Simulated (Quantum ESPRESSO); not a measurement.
# Monolayer T-MgBr2: surface electronic structure

Wanted: the bands by layer, the work function or ionisation potential, and valence spectra of monolayer T-MgBr2.

Calculated with Quantum ESPRESSO 7.5; DFT, PBEsol, plane waves, ultrasoft GBRV pseudopotentials, scalar-relativistic.

Report form: the programs' logs are mostly left out.

The database entry behind the starting cell has ideal inner coordinates that were not refined, so it need not match the best structure at ambient conditions.

## (1) The structure

It takes space group P-3m1 (No. 164, trigonal). The conventional cell has a = 3.810 Å, b = 3.810 Å, c = 6.260 Å, α = 90.00°, β = 90.00°, γ = 120.00°. Br has 3 Mg at 2.70 Å nearest. Nearest to Mg lie 6 Br at 2.70 Å. Farther neighbours and most contacts between anions are not listed.

Structure file:

```cif
data_structure
_symmetry_space_group_name_H-M 'P 1'
_symmetry_Int_Tables_number 1
_cell_length_a 3.8100
_cell_length_b 3.8100
_cell_length_c 6.2600
_cell_angle_alpha 90.000
_cell_angle_beta 90.000
_cell_angle_gamma 120.000
_cell_volume 78.70
loop_
_atom_site_label
_atom_site_type_symbol
_atom_site_fract_x
_atom_site_fract_y
_atom_site_fract_z
_atom_site_occupancy
Br1 Br 0.66667 0.33333 0.75000 1
Br2 Br 0.33333 0.66667 0.25000 1
Mg3 Mg 0.00000 0.00000 0.00000 1
```

## (2) The crystal that the slab is cut from

The crystal itself, as given and without relaxation, is the reference for what the surface changes.

File scf.in:

```
&control
  calculation = 'scf'
  prefix = 'pes'
  outdir = './tmp'
  pseudo_dir = './pp'
  tprnfor = .true.
  tstress = .true.
/
&system
  ibrav = 0
  nat = 3
  ntyp = 2
  ecutwfc = 40.0
  ecutrho = 200.0
  occupations = 'smearing'
  nbnd = 16
  smearing = 'fd'
  degauss = 0.00147
/
&electrons
  conv_thr = 3e-09
  mixing_beta = 0.5
  electron_maxstep = 120
/
ATOMIC_SPECIES
Br 79.9040 br_pbesol_v1.4.uspp.F.UPF
Mg 24.3050 mg_pbesol_v1.4.uspp.F.UPF
CELL_PARAMETERS angstrom
 3.810000000 0.000000000 0.000000000
 -1.905000000 3.299556788 0.000000000
 0.000000000 0.000000000 6.260000000
ATOMIC_POSITIONS crystal
Br 0.666666667 0.333333333 0.750000000
Br 0.333333333 0.666666667 0.250000000
Mg 0.000000000 0.000000000 0.000000000
K_POINTS automatic
6 6 4 0 0 0
```

Launch:

```console
$ OMP_NUM_THREADS=1 mpirun -n 8 pw.x -nk 8 -in scf.in > scf.out
```

Elapsed: 4.1 s, on 8 MPI ranks of Arm Neoverse V2, shared host.

This step gave:

```
free energy       : -2809.1809 eV
Fermi energy      : 4.388 eV
pressure          : -0.9470 GPa
gap on the k-mesh : 4.118 eV
```

At this level the gap is 4.12 eV on the k-mesh of the self-consistent run, which can miss the band edges.

## (3) Relaxing the atoms

System of this step: MgBr2. The cell holds 3 atoms: 2 Br and 1 Mg. Its edges and angles: a = 3.810 Å, b = 3.810 Å, c = 18.130 Å, α = 90.0°, β = 90.0°, γ = 120.0°. It derives from MgBr2. How the cell was made: sheets cut from a layered crystal; 1 sheet. Regions: L1, 1 atom (1 Br); L2, 1 atom (1 Mg); L3, 1 atom (1 Br). Vacuum lies along c.

Levels and vacuum steps follow bond lengths, so the atoms are relaxed first. A dispersion term is on.

File relax.in:

```
&control
  calculation = 'vc-relax'
  prefix = 'pes'
  outdir = './tmp'
  pseudo_dir = './pp'
  tprnfor = .true.
  nstep = 45
  forc_conv_thr = 0.00117
/
&system
  ibrav = 0
  nat = 3
  ntyp = 2
  ecutwfc = 40.0
  ecutrho = 200.0
  occupations = 'smearing'
  nbnd = 20
  smearing = 'fd'
  degauss = 0.00147
  vdw_corr = 'dft-d3'
  dftd3_version = 4
/
&electrons
  conv_thr = 3e-09
  mixing_beta = 0.3
  electron_maxstep = 120
  mixing_mode = 'local-TF'
/
&ions
/
&cell
  cell_dofree = '2Dxy'
/
ATOMIC_SPECIES
Br 79.9040 br_pbesol_v1.4.uspp.F.UPF
Mg 24.3050 mg_pbesol_v1.4.uspp.F.UPF
CELL_PARAMETERS angstrom
 3.810000000 0.000000000 0.000000000
 -1.905000000 3.299556788 0.000000000
 0.000000000 0.000000000 18.130000000
ATOMIC_POSITIONS crystal
Br 0.333333333 0.666666667 0.586321015
Mg 0.000000000 0.000000000 0.500000000
Br 0.666666667 0.333333333 0.413678985
K_POINTS automatic
6 6 1 0 0 0
```

Launch:

```console
$ OMP_NUM_THREADS=1 mpirun -n 8 pw.x -nk 4 -in relax.in > relax.out
```

Run time: 49 s. Hardware: 8 MPI ranks; 6.5 min of CPU time.

Relaxation path:

| step | energy less that of the first step (eV) | largest force (eV/Å) | volume (Å³) |
| --- | --- | --- | --- |
| 1 | 0.0000 | 0.3724 | 227.92 |
| 2 | -0.0069 | 0.3239 | 227.47 |
| 3 | -0.0133 | 0.2689 | 226.97 |
| 4 | -0.0209 | 0.1840 | 226.21 |
| 5 | -0.0270 | 0.0504 | 225.03 |
| 6 | -0.0276 | 0.0100 | 224.48 |
| 7 | -0.0275 | 0.0099 | 224.48 |

| cell as run | before | after | change |
| --- | --- | --- | --- |
| a (Å) | 3.810 | 3.781 | -0.8 % |
| b (Å) | 3.810 | 3.781 | -0.8 % |

The atoms that moved most (Å, along periodic axes as changes of fractional coordinates times the final cell, across vacuum about the mean position):

| atom | dx | dy | dz | length |
| --- | --- | --- | --- | --- |
| Br1 | 0.000 | 0.000 | -0.056 | 0.056 |
| Br3 | 0.000 | 0.000 | 0.056 | 0.056 |

The relaxed structure:

```
CELL_PARAMETERS angstrom
3.78117 0.00000 0.00000
-1.89059 3.27459 0.00000
0.00000 0.00000 18.13000
ATOMIC_POSITIONS crystal
Br 0.33333 0.66667 0.58324
Mg 0.00000 0.00000 0.50000
Br 0.66667 0.33333 0.41676
```

This step gave:

```
free energy       : -2809.6498 eV
Fermi energy      : -1.078 eV
pressure          : -0.019 GPa
gap on the k-mesh : 4.870 eV
```

The relaxation ends with a largest force of 0.0099 eV/Å.

## (4) Self-consistent run

The self-consistent run comes first.

File scf.in:

```
&control
  calculation = 'scf'
  prefix = 'pes'
  outdir = './tmp'
  pseudo_dir = './pp'
  tprnfor = .true.
/
&system
  ibrav = 0
  nat = 3
  ntyp = 2
  ecutwfc = 40.0
  ecutrho = 200.0
  occupations = 'smearing'
  nbnd = 20
  smearing = 'fd'
  degauss = 0.00147
/
&electrons
  conv_thr = 3e-09
  mixing_beta = 0.3
  electron_maxstep = 120
  mixing_mode = 'local-TF'
/
ATOMIC_SPECIES
Br 79.9040 br_pbesol_v1.4.uspp.F.UPF
Mg 24.3050 mg_pbesol_v1.4.uspp.F.UPF
CELL_PARAMETERS angstrom
 3.781173420 0.000000000 0.000000000
 -1.890586710 3.274592240 0.000000000
 0.000000000 0.000000000 18.130000000
ATOMIC_POSITIONS crystal
Br 0.333333330 0.666666670 0.583238250
Mg 0.000000000 0.000000000 0.500000000
Br 0.666666670 0.333333330 0.416761750
K_POINTS automatic
12 12 1 0 0 0
```

Launch:

```console
$ OMP_NUM_THREADS=1 mpirun -n 8 pw.x -nk 8 -in scf.in > scf.out
```

Run time: 17 s. Hardware: 8 MPI ranks; 2.2 min of CPU time.

This step gave:

```yaml
free_energy: -2809.1987 eV
fermi_energy: -0.8891 eV
```

## (5) Planar potential and vacuum level

pp.x writes the bare plus Hartree potential and average.x takes its planar mean, whose flat part in the vacuum is the vacuum level.

File pp.in:

```
&inputpp
  prefix = 'pes'
  outdir = './tmp'
  filplot = 'v.dat'
  plot_num = 11
/
```

File average.in:

```
1
v.dat
1.0
400
3
3.779
```

Launch:

```console
$ OMP_NUM_THREADS=1 pp.x -in pp.in > pp.out
$ OMP_NUM_THREADS=1 average.x < average.in > average.out
```

It took 1.9 s on 1 MPI rank.

This step gave:

- ionisation potential, upper face: 7.293 eV
- upper vacuum level less the lowest empty level (Kohn–Sham affinity): 2.423 eV
- ionisation potential, lower face: 7.293 eV

From the valence-band maximum. Table of planar mean, electrostatic potential by z:

| z (Å) | planar mean, electrostatic potential (eV) |
| --- | --- |
| 0.0 | 7.29 |
| 0.5 | 7.29 |
| 1.0 | 7.29 |
| 1.5 | 7.29 |
| 2.0 | 7.29 |
| 2.5 | 7.29 |
| 3.0 | 7.29 |
| 3.5 | 7.29 |
| 4.0 | 7.29 |
| 4.5 | 7.29 |
| 5.0 | 7.28 |
| 5.5 | 7.23 |
| 6.0 | 6.99 |
| 6.5 | 5.74 |
| 7.0 | 1.39 |
| 7.5 | 9.07 |
| 8.0 | 0.267 |
| 8.5 | -0.925 |
| 9.0 | -4.88 |
| 9.5 | -1.86 |
| 10.0 | -1.35 |
| 10.5 | 8.67 |
| 11.0 | 2.52 |
| 11.5 | 4.93 |
| 12.0 | 6.83 |
| 12.5 | 7.20 |
| 13.0 | 7.28 |
| 13.5 | 7.29 |
| 14.0 | 7.29 |
| 14.5 | 7.29 |
| 15.0 | 7.29 |
| 15.5 | 7.29 |
| 16.0 | 7.29 |
| 16.5 | 7.29 |
| 17.0 | 7.29 |
| 17.5 | 7.29 |
| 18.0 | 7.29 |

## (6) Projected DOS and spectra

projwfc.x splits the states by atom and shell, which the spectra need, since each shell has its own cross section.

File projwfc.in:

```
&projwfc
  prefix = 'pes'
  outdir = './tmp'
  filpdos = 'pes'
  ngauss = 0
  degauss = 0.00882
  DeltaE = 0.05
  Emin = -30.89
  Emax = 11.11
/
```

Launch:

```console
$ OMP_NUM_THREADS=1 mpirun -n 8 projwfc.x -in projwfc.in > projwfc.out
```

The job ended after 0.9 s (8 MPI ranks; 6.4 s of CPU time).

This step gave:

```
zero of energy                                 : valence-band maximum
gap from the DOS mesh                          : 4.87 eV
share of occupied states in no projected shell : 0.0122 of the occupied states in the window
```

The DOS has structure finer than the step of the table below, so its rows give means over 1 eV, whole bins alone (the curve runs from -15.5 to 8.77 eV). Peaks (eV: height): total -13.0: 9.28, -2.9: 4.91, -0.5: 9.06, 7.4: 5.36; Br 4p -2.9: 4, -1.3: 4.45, -0.5: 8.96; Br 4s -13.0: 9.16; Mg 3s -13.6: 0.276, -3.0: 0.675, 5.7: 0.825, 6.2: 1.44; Mg 3p* 7.0: 2.72, 7.4: 5.12, 8.1: 3.65, 8.6: 3.81.

* holds the states left over by the projection beside any projected weight of its own. The DOS by E, zero at the valence-band maximum; means over each step; values in states/eV/cell:

| E (eV) | total | Br 4p | Br 4s | Mg 3s | Mg 3p* |
| --- | --- | --- | --- | --- | --- |
| -15 | 0 | 0 | 0 | 0 | 0 |
| -14 | 0.429 | 0.00294 | 0.350 | 0.0769 | 5.8e-5 |
| -13 | 3.57 | 0.0176 | 3.45 | 0.0935 | 7.5e-4 |
| -12 | 0 | 0 | 0 | 0 | 0 |
| -11 | 0 | 0 | 0 | 0 | 0 |
| -10 | 0 | 0 | 0 | 0 | 0 |
| -9 | 0 | 0 | 0 | 0 | 0 |
| -8 | 0 | 0 | 0 | 0 | 0 |
| -7 | 0 | 0 | 0 | 0 | 0 |
| -6 | 0 | 0 | 0 | 0 | 0 |
| -5 | 0 | 0 | 0 | 0 | 0 |
| -4 | 0.0949 | 0.0731 | 0.00108 | 0.0202 | 5.4e-4 |
| -3 | 2.99 | 2.50 | 0.0792 | 0.373 | 0.0426 |
| -2 | 1.92 | 1.85 | 0.00316 | 0.0141 | 0.0560 |
| -1 | 4.91 | 4.81 | 0.00724 | 0.0152 | 0.0801 |
| 0 | 2.08 | 2.05 | 0.00126 | 0.00159 | 0.0203 |
| 1 | 0 | 0 | 0 | 0 | 0 |
| 2 | 0 | 0 | 0 | 0 | 0 |
| 3 | 0 | 0 | 0 | 0 | 0 |
| 4 | 0 | 0 | 0 | 1.8e-6 | 0 |
| 5 | 0.166 | 0.0292 | 0.0157 | 0.0947 | 0.0265 |
| 6 | 1.76 | 0.337 | 0.0609 | 0.914 | 0.451 |
| 7 | 2.87 | 0.0945 | 0.0128 | 0.170 | 2.59 |
| 8 | 3.10 | 0.0587 | 0.00404 | 0.0412 | 2.99 |

This run's widths, added to any smearing of the DOS itself: Gaussian 0.3 eV, Lorentzian 0.1 eV plus 0.05 an eV of depth. Table of intensity by binding energy, zero at the valence-band maximum; values in % of the maximum within 13 eV:

| binding energy (eV) | 21.2 eV | 60 eV | 1486.7 eV | 9251.7 eV |
| --- | --- | --- | --- | --- |
| -1 | 1.06 | 0.871 | 1.13 | 0.552 |
| 0 | 20.5 | 14.4 | 20.6 | 8.73 |
| 1 | 59.6 | 42.3 | 59.7 | 25.3 |
| 2 | 25.4 | 19.0 | 25.7 | 11.1 |
| 3 | 39.1 | 41.3 | 42.9 | 21.4 |
| 4 | 2.61 | 2.93 | 2.94 | 1.55 |
| 5 | 0.646 | 0.900 | 0.859 | 0.608 |
| 6 | 0.320 | 0.672 | 0.566 | 0.534 |
| 7 | 0.195 | 0.691 | 0.517 | 0.607 |
| 8 | 0.133 | 0.856 | 0.585 | 0.797 |
| 9 | 0.0966 | 1.22 | 0.789 | 1.18 |
| 10 | 0.0735 | 2.05 | 1.27 | 2.01 |
| 11 | 0.0579 | 4.32 | 2.64 | 4.28 |
| 12 | - | 15.0 | 9.13 | 15.0 |
| 13 | - | 103 | 62.5 | 103 |
| 14 | - | 28.3 | 16.8 | 27.4 |
| 15 | - | 5.93 | 3.55 | 5.80 |

Maxima picked by a test of local sharpness, so broad peaks and shoulders can be missing; peaks within 0.45 eV of a curve's cut are left out. Valence peaks, by row:

| photon energy (eV) | binding energy (eV) | height (% of the maximum within 13 eV) | main shell | its share (%) |
| --- | --- | --- | --- | --- |
| 21.2 | 2.852 | 41.43 | Br 4p | 99.5 |
| 21.2 | 1.302 | 55.37 | Br 4p | 99.96 |
| 21.2 | 0.5521 | 100 | Br 4p | 99.99 |
| 60 | 13.1 | 107 | Br 4s | 98 |
| 60 | 2.952 | 42.07 | Br 4p | 65.58 |
| 60 | 1.302 | 39.84 | Br 4p | 94.85 |
| 60 | 0.5521 | 69.76 | Br 4p | 97.87 |
| 1487 | 13.1 | 64.77 | Br 4s | 99.18 |
| 1487 | 2.902 | 44.95 | Br 4p | 91.27 |
| 1487 | 1.302 | 55.61 | Br 4p | 99.27 |
| 1487 | 0.5521 | 100 | Br 4p | 99.72 |
| 9252 | 13.1 | 106.6 | Br 4s | 99.75 |
| 9252 | 2.902 | 22.23 | Br 4p | 77.25 |
| 9252 | 0.5521 | 42.14 | Br 4p | 99.05 |

The intensity has structure finer than the step of the table below, so its rows give means over 1 eV, whole bins alone (the curve runs from -15.5 to 1.47 eV). Peaks (eV: height): Br K-beta valence -1.0: 100.0; Br K-beta valence, E along x -1.0: 97.9; Br K-beta valence, E along y -1.0: 97.9; Br K-beta valence, E along z -0.8: 105; Br L3-N1 -13.1: 100.0.

Shapes are the site's partial DOS without matrix elements, which overweights lines from ligand s bands. The intensity by emission energy less the core level's binding energy, zero at the valence-band maximum; means over each step; values in % of the unpolarised maximum:

| emission energy less the core level's binding energy (eV) | Br K-beta valence | Br K-beta valence, E along x | Br K-beta valence, E along y | Br K-beta valence, E along z | Br L3-N1 | Mg L2,3 |
| --- | --- | --- | --- | --- | --- | --- |
| -15 | 1.35 | 1.33 | 1.33 | 1.40 | 20.7 | 1.69 |
| -14 | 1.63 | 1.59 | 1.59 | 1.72 | 57.0 | 11.9 |
| -13 | 1.93 | 1.88 | 1.88 | 2.03 | 91.1 | 13.7 |
| -12 | 2.22 | 2.20 | 2.20 | 2.27 | 42.8 | 2.02 |
| -11 | 2.63 | 2.63 | 2.63 | 2.63 | 16.0 | 0.651 |
| -10 | 3.25 | 3.27 | 3.27 | 3.21 | 7.84 | 0.345 |
| -9 | 4.17 | 4.22 | 4.22 | 4.09 | 4.61 | 0.238 |
| -8 | 5.58 | 5.66 | 5.66 | 5.43 | 3.04 | 0.203 |
| -7 | 7.88 | 8.02 | 8.02 | 7.61 | 2.18 | 0.219 |
| -6 | 12.0 | 12.3 | 12.3 | 11.4 | 1.70 | 0.313 |
| -5 | 20.2 | 20.8 | 20.8 | 19.1 | 1.51 | 0.686 |
| -4 | 37.5 | 38.7 | 38.7 | 35.2 | 2.00 | 8.59 |
| -3 | 63.3 | 64.8 | 64.8 | 60.3 | 3.38 | 62.3 |
| -2 | 85.2 | 86.1 | 86.1 | 83.6 | 1.87 | 4.87 |
| -1 | 98.0 | 96.0 | 96.0 | 102 | 1.13 | 3.33 |
| 0 | 74.8 | 72.3 | 72.3 | 79.8 | 0.738 | 0.582 |

Sums over each group's atoms; left-over states aren't shared out by site. Site centres, by row:

| group | element | shell | occupied states | centre of occupied part (eV) | centre up to the window's top (eV) |
| --- | --- | --- | --- | --- | --- |
| layer 1 | Br | 4s | 1.948 | -12.9 | -12.45 |
| layer 1 | Br | 4p | 5.651 | -1.462 | -1.108 |
| layer 2 | Mg | 3s | 0.5944 | -6 | 2.197 |
| layer 3 | Br | 4s | 1.948 | -12.9 | -12.45 |
| layer 3 | Br | 4p | 5.651 | -1.462 | -1.108 |

The spectra weight each projected shell by its atomic cross section (Dirac–Hartree–Slater) and angular factor, for linear light with the analyser at 10° from the polarisation. Broadening, on top of any smearing of the DOS itself: a Gaussian of 0.3 eV and a Lorentzian of 0.1 eV plus 0.05 times the binding energy (full widths). Each atom is damped by exp[−depth/(λ cos θ)], θ = 0° from the normal, λ from the universal curve. Curves are cut 10 eV under the photon energy, above any shell that the free atom's threshold puts out of reach, or at the lower edge of the window: 11.2 eV at 21.2 eV, 15.6 eV at 60 eV, 15.6 eV at 1486.7 eV and 15.6 eV at 9251.7 eV. A star in tables and legends marks shells that hold the states left over by the projection (1.2 % of the filled ones), a stand-in for orbitals that the files don't project on. Dipole terms alone, which is rough above 3 keV; no background, satellites or final-state effects.

How the area divides among the shells (%):

| shell | 21.2 eV | 60 eV | 1486.7 eV | 9251.7 eV |
| --- | --- | --- | --- | --- |
| Br 4s | 0.0 | 54.1 | 35.8 | 68.7 |
| Br 4p | 99.8 | 40.2 | 63.4 | 30.8 |
| Mg 3s | 0.2 | 4.9 | 0.8 | 0.5 |

Cross sections used, in Mb an electron:

| shell | 21.2 eV | 60 eV | 1486.7 eV | 9251.7 eV |
| --- | --- | --- | --- | --- |
| Br 4s | - | 0.093 | 0.0013 | 2.9e-5 |
| Br 4p | 3.2 | 0.057 | 8.7e-4 | 6.5e-6 |
| Mg 3s | 0.12 | 0.058 | 1.8e-4 | 1.4e-6 |

[end of part 1 of 2]

[Logs are printed without paths, hosts, clocks, repeated set-up lines and the standing remarks that a program may print on its own settings, such as how far it seeks lower states.]

[Hosts, paths, dates, database ids (printed as entryN), source tags and the programs' standing remarks are cut or masked in the printed files.]

[Maps of the electrostatic potential energy from the unnamed code leave out the sawtooth potential of an applied field or a dipole correction, so their vacuum need not be flat; work functions include it.]
